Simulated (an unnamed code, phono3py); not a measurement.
# Heat carried by phonons in PbSe (Clausthalite, Fm-3m)

Aim: the lattice thermal conductivity of PbSe (Clausthalite) against temperature, and which phonons carry it.

What experiment has found for this phase:
- thermal conductivity 2 W/m/K near room temperature (given in “Combining the AFLOW GIBBS and Elastic Libraries to efficiently and robustly screen thermo-mechanical properties of solids”, 2017, arXiv:1611.05714)
- thermal conductivity 2 W/m/K near room temperature (given in “Predicting the lattice thermal conductivity of solids by solving the Boltzmann transport equation: AFLOW - AAPL an automated, accurate and efficient framework”, 2017, arXiv:1611.05481)

Program: the unnamed code. Level of theory: DFT LDA, scalar-relativistic, plane waves, PAW; PAW set soft_1. Results are calculated unless marked as measured.

## Step 1: The structure

Symmetry: Fm-3m, No. 225, cubic system. The conventional cell has a = 6.121 Å, b = 6.121 Å, c = 6.121 Å, α = 90.00°, β = 90.00°, γ = 90.00°. Nearest to Pb lie 6 Se at 3.06 Å. Nearest to Se lie 6 Pb at 3.06 Å. Farther neighbours and most contacts between anions are not listed.

As a file:

```cif
data_structure
_symmetry_space_group_name_H-M 'Fm-3m'
_symmetry_Int_Tables_number 225
_cell_length_a 6.1213
_cell_length_b 6.1213
_cell_length_c 6.1213
_cell_angle_alpha 90.000
_cell_angle_beta 90.000
_cell_angle_gamma 90.000
_cell_volume 229.37
loop_
_atom_site_label
_atom_site_type_symbol
_atom_site_symmetry_multiplicity
_atom_site_Wyckoff_symbol
_atom_site_fract_x
_atom_site_fract_y
_atom_site_fract_z
_atom_site_occupancy
Pb1 Pb 4 a 0.00000 0.00000 0.00000 1
Se1 Se 4 b 0.50000 0.00000 0.00000 1
```

## Step 2: A first coarse run

A cheap single point shows whether the cell is a metal or an insulator and how far it is from rest; that sets the k-mesh and the occupations of what follows.

Input file input.yaml:

```yaml
crystal:
  lattice:
    - [0.0, 3.06065, 3.06065]
    - [3.06065, 0.0, 3.06065]
    - [3.06065, 3.06065, 0.0]
  atoms:
    - { symbol: Pb, position: [0.0, 0.0, 0.0] }
    - { symbol: Se, position: [0.5, 0.5, 0.5] }
kpoints:
  mp_grid: { grid: [6, 6, 6] }
hamiltonian:
  xc: lda
  pseudopotentials: { kind: paw, paw: { folder: soft_1 }, xc_functional: pbe }
scf:
  occupations: { method: gaussian, width: 0.1 }
  lower_state_search: "off"
output:
  forces: true
  stress: true
  eigenvalues: true
```

Run with:

```bash
> dft run input.yaml --threads 8 --pin off --max-ram 19456MiB --backend cpu --events-out ev --progress --plain --runs-dir out
```

Numbers of over 12 decimals in the logs are rounded to 6 here.

The log of the run:

```text
Engine: dft, aarch64-unknown-linux-gnu
Pseudopotentials: kind: paw
Pseudopotential: Pb, paw, valence charge 14, recommended cutoff 420 eV (normal), soft_1/Pb.paw
Pseudopotential: Se, paw, valence charge 16, recommended cutoff 420 eV (normal), soft_1/Se.paw
Functional definition: SPW92
  exchange = slater_x
  correlation = pw_c
Crystal: 2 atoms, lattice volume = 57.342 Å³
Basis set: ecut = 420 eV, 1139 PW (Γ)
Bands: 19, of which v1, the nominal top of the filled ones, is band 15 counted from 1 (14 counted from 0)
Symmetry: 48 space group operations
Space group: Fm-3m (ITA 225), of the structure as read, at distance tolerance 3.9e-5 Å
k-points: 16 of 216
Non-local potential: Pb, projectors of the file, l = 0: 2, l = 1: 2, l = 2: 2, l = 3: 1
Non-local potential: Se, projectors of the file, l = 0: 2, l = 1: 2, l = 2: 3, l = 3: 1
PAW form: soft (Blöchl's): semilocal exchange-correlation on the pseudo side does not see the compensation charge
PAW frozen core: Pb, regenerated for the run's functional, and the local potential with it (the file was generated under x = pbe(κ = 0.804, μ = 0.219515), c = pbe(β = 0.066725))
PAW frozen core: Se, regenerated for the run's functional, and the local potential with it (the file was generated under x = pbe(κ = 0.804, μ = 0.219515), c = pbe(β = 0.066725))
PAW one-centre angular grid: Pb, 590 points (default); XC on 64 Gauss nodes
PAW one-centre angular grid: Se, 590 points (default); XC on 64 Gauss nodes
Initial density: superposition of atomic densities (chi_scale 0.1, normalization cell, long waves kept (reshape's long-wave potential 0.00 eV rms))
Initial wavefunctions: pseudopotential atomic-orbital guess
Functional: x = slater, c = lda
SCF iter   1: F=—  HF=-16988.545118 eV  |F-HF|=—  |Δ(HF+E_count)|=         —  Δρ=2.00e-2  dr2=3.66e-1  ethr=3.10e-3  ⟨swp⟩=6.2  Hψ=1484  notcnv=0
preconditioner: auto → none  [insulator: Δε(μ)=0.396 eV  Ē_g=15.150 eV  σ=0.100 eV  W_gap=0.99  n_scr=14 (ndim 8)  ℏωp=21.9 eV  f_vac=0.000  D(μ)=0.01/eV (n_scr^D=0)  ε∞_Penn≈3.1]
SCF iter   2: F=—  HF=-16988.463835 eV  |F-HF|=—  |Δ(HF+E_count)|=   8.13e-2  Δρ=9.69e-3  dr2=8.27e-2  ethr=1.22e-3  ⟨swp⟩=2.0  Hψ=487  notcnv=0
SCF iter   3: F=—  HF=-16988.441801 eV  |F-HF|=—  |Δ(HF+E_count)|=   2.20e-2  Δρ=9.91e-4  dr2=3.95e-4  ethr=2.76e-4  ⟨swp⟩=2.0  Hψ=416  notcnv=0
SCF iter   4: F=—  HF=-16988.441565 eV  |F-HF|=—  |Δ(HF+E_count)|=   2.36e-4  Δρ=2.98e-4  dr2=1.86e-5  ethr=1.32e-6  ⟨swp⟩=2.0  Hψ=648  notcnv=0
SCF iter   5: F=—  HF=-16988.441569 eV  |F-HF|=—  |Δ(HF+E_count)|=   4.21e-6  Δρ=8.24e-5  dr2=2.43e-6  ethr=6.21e-8  ⟨swp⟩=2.0  Hψ=544  notcnv=0
SCF iter   6: F=-16988.441568 eV  HF=-16988.441568 eV  |F-HF|=4.17e-8  |Δ(HF+E_count)|=   7.09e-7  Δρ=2.11e-5  dr2=7.77e-8  ethr=3.33e-10  ⟨swp⟩=3.6  Hψ=1483  notcnv=0
SCF 1 converged in 6 iterations: F = -16988.441568 eV  dr2 = 7.77e-8
  greatest PAW one-centre occupation: 1.000 electrons in one spin orbital (limit 2), on the Se atom at site 1 (counted from 0), in its partial waves of l = 2
SCF converged after 6 iterations
Free energy (F): -16988.441568 eV
Harris-Foulkes:  -16988.441568 eV  (|F-HF|=4.17e-8)
Internal energy: -16988.440739 eV  (E = F + TS)
E sigma→0 (E₀):  -16988.441154 eV
Entropy (-TS):   -0.000829 eV (-0.414 meV/atom)
Fermi energy:    8.676200 eV
--- Per-component energies (eV) ---
  E_band       = -438.780393
  E_kinetic    = 403.349609
  E_local      = -3728.412594  (includes V_loc(G=0)·N_el)
  E_nonlocal   = -40.942511
  E_hartree    = 1810.190101
  E_xc         = -289.776481
  E_vxc        = -230.085388  (∫ρ·V_xc dr)
  E_paw        = -12133.280973  (= ΣΔE_a)
  E_vpaw       = -463.071993  (= ΣTr[D̂ρ^β])
  E_aug_tail   = -0.000366  (compensation charges beyond the density's cutoff)
  E_ewald      = -3011.707258
  E_core_change = 2.139736  (= ΣΔE_core)
  E_smearing   = -0.000829  (= −TS)
  E_closure    = -0.000000  (closes the sum)
  Σ components = -16988.441568   (vs F -16988.441568, Δ=0.00e0)
--- Forces (eV/Å), atoms counted from 1 ---
  atom   1  Pb    -0.00000000     0.00000000     0.00000000
  atom   2  Se    -0.00000000     0.00000000    -0.00000000
  max |Σ_I F_I| component: 5.65e-30 eV/Å
--- Stress (GPa, compression-positive) ---
       -2.187230       0.000000       0.000000
        0.000000      -2.187230       0.000000
        0.000000       0.000000      -2.187230
  P = ⅓ Tr σ = -2.1872 GPa (-21.872 kbar)
--- Band table (eV; the first three rows and the last of 16) ---
  k-point 0: bands = [... 11 lower, 2.1552, 6.7475, 6.7475, 6.7475, 13.2085, 13.2085, 13.2085, 15.1155]
  k-point 1: bands = [... 11 lower, 1.5208, 6.8221, 6.8221, 7.1717, 11.6344, 12.1815, 12.1815, 14.8611]
  k-point 2: bands = [... 11 lower, 0.3369, 7.0253, 7.0253, 7.8919, 9.8500, 10.8089, 10.8089, 15.6070]
  k-point 15: bands = [... 11 lower, 0.6133, 3.9638, 4.8249, 6.9699, 11.4710, 12.9240, 14.0069, 15.0698]
```

Run time: 0.4 s. Hardware: 8 threads of Arm Neoverse V1, shared host; peak memory 0.34 GiB.

This step gave:

```yaml
pressure: -2.187 GPa
volume_per_atom: 28.67 Å³/atom
gap_on_the_k_mesh: 0.1923 eV
```

The start is under -2.2 GPa at this level and looks like an insulator or semiconductor on this mesh.

## Step 3: Finding the static equilibrium

Phonons are second derivatives about a minimum, so cell and atoms are relaxed first, inside the symmetry of the start.

input.yaml, the sections that differ from step 2:

```yaml
kpoints:
  mp_grid: { grid: [10, 10, 10] }
scf:
  occupations: { method: gaussian, width: 0.01 }
  lower_state_search: "off"
output:
  forces: true
  stress: true
  eigenvalues: true
  write_density: true
  write_potential: true
  elf: true
  volumetric_format: npy
relax:
  adjacent_minimum: "off"
  f_tol: 0.005
  max_steps: 80
  cell: { stress_tol: 0.05 }
# crystal, hamiltonian: as in step 2
```

The log of the run:

```text
[...]
Crystal: 2 atoms, lattice volume = 57.342 Å³
Basis set: ecut = 420 eV, 1139 PW (Γ)
Bands: 19, of which v1, the nominal top of the filled ones, is band 15 counted from 1 (14 counted from 0)
Symmetry: 48 space group operations
[...]
k-points: 47 of 1000
[...]
SCF iter   1: F=—  HF=-16988.541378 eV  |F-HF|=—  |Δ(HF+E_count)|=         —  Δρ=2.02e-2  dr2=3.73e-1  ethr=3.10e-3  ⟨swp⟩=6.7  Hψ=4414  notcnv=0
[...]
SCF iter   6: F=-16988.436965 eV  HF=-16988.436965 eV  |F-HF|=2.15e-8  |Δ(HF+E_count)|=   4.29e-7  Δρ=1.95e-5  dr2=6.15e-8  ethr=3.33e-10  ⟨swp⟩=7.9  Hψ=6555  notcnv=0
SCF 1 converged in 6 iterations: F = -16988.436965 eV  dr2 = 6.15e-8
[...]
relax step   1: F+E_penalty+E_count = -16988.43696518 eV  Δ(F+E_penalty+E_count) = +0.000e0 eV  max|allowed force component| = 4.799e-30 eV/Å  Δτ_max = 0.0000 Å  P = -2.100 GPa  Ω = 57.342 Å³  (6 SCF iters, dr2 threshold 1.00e-7 eV, accepted)
Crystal: 2 atoms, lattice volume = 53.999 Å³
Basis set: ecut = 420 eV, 1067 PW (Γ)
[...]
iter 1 solved again at ethr=4.56e-6 eV; its pass at ethr=3.10e-3 eV (dr2=1.37e-3 eV) is discarded
[...]
SCF iter   6: F=-16988.448138 eV  HF=-16988.448138 eV  |F-HF|=2.44e-10  |Δ(HF+E_count)|=   1.91e-9  Δρ=8.14e-7  dr2=3.63e-10  ethr=9.23e-12  ⟨swp⟩=5.0  Hψ=4938  notcnv=0
SCF 2 converged in 6 iterations: F = -16988.448138 eV  dr2 = 3.63e-10
relax step   2: F+E_penalty+E_count = -16988.44813759 eV  Δ(F+E_penalty+E_count) = -1.117e-2 eV  max|allowed force component| = 4.273e-31 eV/Å  Δτ_max = 0.0000 Å  P = +1.199 GPa  Ω = 53.999 Å³  energy of the carried Pulay correction = +5.148e-4 eV  (6 SCF iters, dr2 threshold 2.00e-7 eV, accepted)
Crystal: 2 atoms, lattice volume = 55.168 Å³
[...]
SCF iter   4: F=-16988.452260 eV  HF=-16988.452260 eV  |F-HF|=4.04e-10  |Δ(HF+E_count)|=   8.37e-7  Δρ=1.61e-5  dr2=5.74e-8  ethr=6.67e-10  ⟨swp⟩=8.3  Hψ=7037  notcnv=0
SCF 3 converged in 4 iterations: F = -16988.452260 eV  dr2 = 5.74e-8
relax step   3: F+E_penalty+E_count = -16988.45225967 eV  Δ(F+E_penalty+E_count) = -4.122e-3 eV  max|allowed force component| = 2.301e-30 eV/Å  Δτ_max = 0.0000 Å  P = -0.031 GPa  Ω = 55.168 Å³  energy of the carried Pulay correction = +3.297e-4 eV  (4 SCF iters, dr2 threshold 2.00e-7 eV, accepted)
[...]
SCF iter   5: F=-16988.451942 eV  HF=-16988.451942 eV  |F-HF|=0.00e0  |Δ(HF+E_count)|=  2.98e-10  Δρ=2.68e-7  dr2=1.86e-11  ethr=1.00e-12  ⟨swp⟩=4.9  Hψ=4869  notcnv=0
SCF 4 converged in 5 iterations: F = -16988.451942 eV  dr2 = 1.86e-11
relax step   4: F+E_penalty+E_count = -16988.45194164 eV  Δ(F+E_penalty+E_count) = +3.180e-4 eV  max|allowed force component| = 2.367e-30 eV/Å  Δτ_max = 0.0000 Å  P = -0.033 GPa  Ω = 55.168 Å³  stress off target by 3.26e-2 GPa  SCF on the basis re-selected at this cell (its energy is not comparable with the rows above)  (5 SCF iters)
basis re-selected at this cell: Δ(F+E_penalty+E_count) = +3.180e-4 eV, ΔP = -0.001 GPa vs the last step (what re-selecting the basis moved, of the pressure what is left beyond the Pulay correction that the steps carried, after the strain that the cell walked since its last selection, with what the two solves' SCF thresholds leave and, on support functions, any second-order correction that the steps lacked; it is no m [...]
SCF converged after 5 iterations
Free energy (F): -16988.451942 eV
[...]
Internal energy: -16988.451942 eV  (E = F + TS)
E sigma→0 (E₀):  -16988.451942 eV
Fermi energy:    9.288013 eV
[...]
--- Stress (GPa, compression-positive) ---
       -0.032647      -0.000000      -0.000000
       -0.000000      -0.032647      -0.000000
       -0.000000       0.000000      -0.032647
  P = ⅓ Tr σ = -0.0326 GPa (-0.326 kbar)
--- Band table (eV; the first three rows and the last of 47) ---
  k-point 0: bands = [... 11 lower, 2.8590, 7.2143, 7.2143, 7.2143, 13.9346, 13.9346, 13.9346, 15.6754]
  k-point 1: bands = [... 11 lower, 2.5700, 7.2432, 7.2432, 7.4195, 13.1387, 13.4451, 13.4451, 15.4965]
  k-point 2: bands = [... 11 lower, 1.8774, 7.3292, 7.3292, 7.8706, 11.8747, 12.5163, 12.5163, 15.4695]
  k-point 46: bands = [... 11 lower, 1.0245, 4.4480, 5.0020, 7.9898, 11.4909, 13.7529, 14.5167, 16.2368]
--- Relaxed structure (3 steps of the walk, 3 accepted, 1 SCFs on fresh bases) ---
  F+E_penalty+E_count = -16988.45194164 eV   max|allowed force component| = 2.367e-30 eV/Å   (the final SCF, on the basis selected at the relaxed cell)
  cell:  # Å, volume = 55.1677 Å³
    - [0, 3.021470, 3.021470]
    - [3.021470, 0, 3.021470]
    - [3.021470, 3.021470, 0]
  atoms:
    - { symbol: Pb, position: [0, 0, 0] }
    - { symbol: Se, position: [0.5, 0.5, 0.5] }
```

It took 2.3 s on 8 threads; peak memory 0.42 GiB; 14 s of CPU time.

Step by step:

| step | energy less that of the first step (eV) | largest force component (eV/Å) | pressure (GPa) | volume (Å³) |
| --- | --- | --- | --- | --- |
| 1 | 0.0000 | 0.0000 | -2.10 | 57.34 |
| 2 | -0.0112 | 0.0000 | 1.20 | 54.00 |
| 3 | -0.0153 | 0.0000 | -0.03 | 55.17 |
| 4* | -0.0150 | 0.0000 | -0.03 | 55.17 |

Relaxation steps marked * repeat the geometry before them on a plane-wave basis chosen anew for their cell, so energy and pressure can jump there.

Forces are held to the 48 operations that the run works with; a distortion that breaks them can't arise in this run.

```csv
"conventional cell, symmetrised",before,after,change
a (Å),6.121,6.043,-1.3 %
b (Å),6.121,6.043,-1.3 %
c (Å),6.121,6.043,-1.3 %
volume (Å³/atom),28.67,27.58,-3.8 %
```

The relaxed structure:

```cif
data_structure
_symmetry_space_group_name_H-M 'P 1'
_symmetry_Int_Tables_number 1
_cell_length_a 4.2730
_cell_length_b 4.2730
_cell_length_c 4.2730
_cell_angle_alpha 60.000
_cell_angle_beta 60.000
_cell_angle_gamma 60.000
_cell_volume 55.17
loop_
_atom_site_label
_atom_site_type_symbol
_atom_site_fract_x
_atom_site_fract_y
_atom_site_fract_z
_atom_site_occupancy
Pb1 Pb 0.00000 0.00000 0.00000 1
Se2 Se 0.50000 0.50000 0.50000 1
```

This step gave:

| Item | Value |
| --- | --- |
| pressure | -0.03265 GPa |
| volume per atom | 27.58 Å³/atom |
| gap on the k-mesh | 0.05845 eV |

ELF in the ac plane of the conventional cell at fractional y = 0.000, with atoms of Pb and Se within 0.2 Å of it. It is the smooth field of the valence electrons, not physical close to the nuclei.

Ten even steps from '0' (0.02) to '9' (0.77), each cell a mean:
```
02534897359953441
35533799899842454
54322589998631244
33210245665310123
65420123332101345
99841234544213689
89973355345425899
37983352014436995
16984451003536983
68973353125435997
99962245555324899
87631123433212578
43210123433100234
43211367887421233
55422699999842355
13533798679953452
01544896138963530
```
Columns run along a (6.0 Å), rows up along c (6.0 Å), edges of the conventional cell, whose origin can differ from the input's. Atoms in or near the plane, at fractional coordinates: Pb at (0.00, 0.00), Pb at (0.50, 0.50), Se at (0.50, 0.00), Se at (0.00, 0.50).

Valence density in the ac plane of the conventional cell at fractional y = 0.000, with atoms of Pb and Se within 0.2 Å of it. It is the smooth field of the valence electrons, not physical close to the nuclei.

Ten steps, logarithmic in the rise over the least value, from '0' (0 e/Å³) to '9' (45 e/Å³), each cell a mean:
```
54310125873100245
43100012432100124
21000001111000012
00000000000000000
00000000000000000
11000001211000011
32100013442100123
85210134554100137
96210135654200148
64100124543100125
21100012331000012
10000001110000001
00000000000000000
10000000110000001
32100011221000013
54200014652100134
65310126983100245
```
Columns run along a (6.0 Å), rows up along c (6.0 Å), edges of the conventional cell, whose origin can differ from the input's. Atoms in or near the plane, at fractional coordinates: Pb at (0.00, 0.00), Pb at (0.50, 0.50), Se at (0.50, 0.00), Se at (0.00, 0.50).

Electrostatic potential energy in the ac plane of the conventional cell at fractional y = 0.000, with atoms of Pb and Se within 0.2 Å of it. With pseudopotentials it is smooth inside the atoms' cores, unlike the true potential.

Values in eV, 9 rows by 16 columns, each cell a mean:
```
-31 -30 -12   6  10   5  -7   0   3  -5  -1   9   9  -2 -25 -31
 -5   1   7  11  12  11   8   4   3   6  10  12  12   9   4  -3
  7   9  11  12  12  11   8   4   3   6   9  11  12  12  10   8
 -2  -6   2  10  10   2 -18 -29 -30 -25  -7   7  11   7  -4  -4
 12   0  -5   8   8  -7 -31 -29 -27 -32 -20   4   9   2  -7  10
 -5  -3   6  11  10   5 -10 -22 -24 -17  -1   9  11   9   0  -5
  8  10  11  12  12  11  10   8   7   9  11  12  12  12  10   9
-15  -8   4  10  12  10   5  -1  -2   2   9  12  11   7  -2 -13
-29 -32 -17   5   9   3  -7   6   9  -3  -4   8   8  -5 -29 -30
```
Columns run along a (6.0 Å; values clipped at the 3rd and 97th percentile), rows up along c (6.0 Å), edges of the conventional cell, whose origin can differ from the input's. Atoms in or near the plane, at fractional coordinates: Pb at (0.00, 0.00), Pb at (0.50, 0.50), Se at (0.50, 0.00), Se at (0.00, 0.50).

The relaxation ends with a pressure of -0.03 GPa.

## Step 4: Tight relaxation

The relaxation is repeated with tighter thresholds on force and stress, since phonons are sensitive to what is left; a change of mesh or smearing in the input moves the cell too.

input.yaml, the sections that differ from step 3:

```yaml
crystal:
  lattice:
    - [0.0, 3.0214696059, 3.0214696059]
    - [3.0214696059, 0.0, 3.0214696059]
    - [3.0214696059, 3.0214696059, 0.0]
  atoms:
    - { symbol: Pb, position: [0.0, 0.0, 0.0] }
    - { symbol: Se, position: [0.5, 0.5, 0.5] }
output:
  forces: true
  stress: true
  eigenvalues: true
relax:
  adjacent_minimum: "off"
  f_tol: 0.001
  max_steps: 60
  cell: { stress_tol: 0.01 }
# kpoints, hamiltonian, scf: as in step 3
```

The log of the run:

```text
[...]
Crystal: 2 atoms, lattice volume = 55.168 Å³
Basis set: ecut = 420 eV, 1067 PW (Γ)
Bands: 19, of which v1, the nominal top of the filled ones, is band 15 counted from 1 (14 counted from 0)
Symmetry: 48 space group operations
[...]
k-points: 47 of 1000
[...]
k-point 46: bands = [... 11 lower, 1.0318, 4.4529, 5.0073, 7.9978, 11.5003, 13.7617, 14.5271, 16.2477]
--- Relaxed structure (3 steps of the walk, 3 accepted, 1 SCFs on fresh bases) ---
[...]
cell:  # Å, volume = 55.1369 Å³
    - [0, 3.020908, 3.020908]
    - [3.020908, 0, 3.020908]
    - [3.020908, 3.020908, 0]
  atoms:
    - { symbol: Pb, position: [0, 0, 0] }
    - { symbol: Se, position: [0.500000, 0.500000, 0.500000] }
[key lines of the parts left out:]
SCF converged after 5 iterations
Free energy (F): -16988.451940 eV
Fermi energy:    9.297003 eV
P = ⅓ Tr σ = -0.0001 GPa (-0.001 kbar)
```

Elapsed: 2 s, on 8 threads; peak memory 0.41 GiB; 12 s of CPU time.

Little changed from the start: no atom moved by 0.005 Å and no cell edge by 0.1 %.

This step gave:

```
pressure          : -9.36e-5 GPa
volume per atom   : 27.57 Å³/atom
gap on the k-mesh : 0.05646 eV
```

The residual pressure is -9.4e-5 GPa, small enough for phonons.

## Step 5: A faulty attempt

This input was changed on purpose, to see how the program answers.

Input file input.yaml:

```yaml
crystal:
  lattice:
    - [0.0, 3.0209078253, 3.0209078253]
    - [3.0209078253, 0.0, 3.0209078253]
    - [3.0209078253, 3.0209078253, 0.0]
  atoms:
    - { symbol: Pb, position: [0.0, 0.0, 0.0] }
    - { symbol: Se, position: [0.5, 0.5, 0.5] }
kpoints:
  mp_grid: { grid: [10, 10, 10] }
hamiltonian:
  xc: lda
  pseudopotentials: { kind: paw, paw: { folder: soft_1 }, xc_functional: pbe }
scf:
  occupations: { method: gaussian, width: 0.01 }
  lower_state_search: "off"
  max_iter: 50
output:
  eigenvalues: true
phonons:
  supercell: [2, 2, 2]
  dielectric: false
  third_order: { supercell: [2, 2, 2], pair_cutoff: "4 eV" }
  lattice_thermal_conductivity:
    qmesh: [9, 9, 9]
    temperatures: [300]
    isotope_mass_variance:
      - { species: Pb, variance: 1.944e-05 }
      - { species: Se, variance: 0.0004628 }
```

The log of the run:

```text
Error: YAML parse error: error: line 23 column 53: expected [length], got [energy] (`eV`)
  --> <input>:23:53
   |
21 |   supercell: [2, 2, 2]
22 |   dielectric: false
23 |   third_order: { supercell: [2, 2, 2], pair_cutoff: "4 eV" }
   |                                                     ^ expected [length], got [energy] (`eV`)
24 |   lattice_thermal_conductivity:
25 |     qmesh: [9, 9, 9]
   |
```

The job ended after 0.02 s (8 threads; peak memory 0.023 GiB).

The input was rejected at the start.

The program's message: “Error: YAML parse error: error: line 23 column 53: expected [length], got [energy] (`eV`)
  --> <input>:23:53
   |
21 |   supercell: [2, 2, 2]
22 |   dielectric: false
23 |   third_order: { supercell: …”

The fault put into the input: a cutoff in a unit of energy.

(Continued in part 2 of 3.)

[Logs are printed without paths, hosts, clocks, repeated set-up lines and the standing remarks that a program may print on its own settings, such as how far it seeks lower states.]

[Hosts, paths, dates, database ids (printed as entryN), source tags and the programs' standing remarks are cut or masked in the printed files.]

[A step with changed settings may run another functional than the one named; its input shows which.]
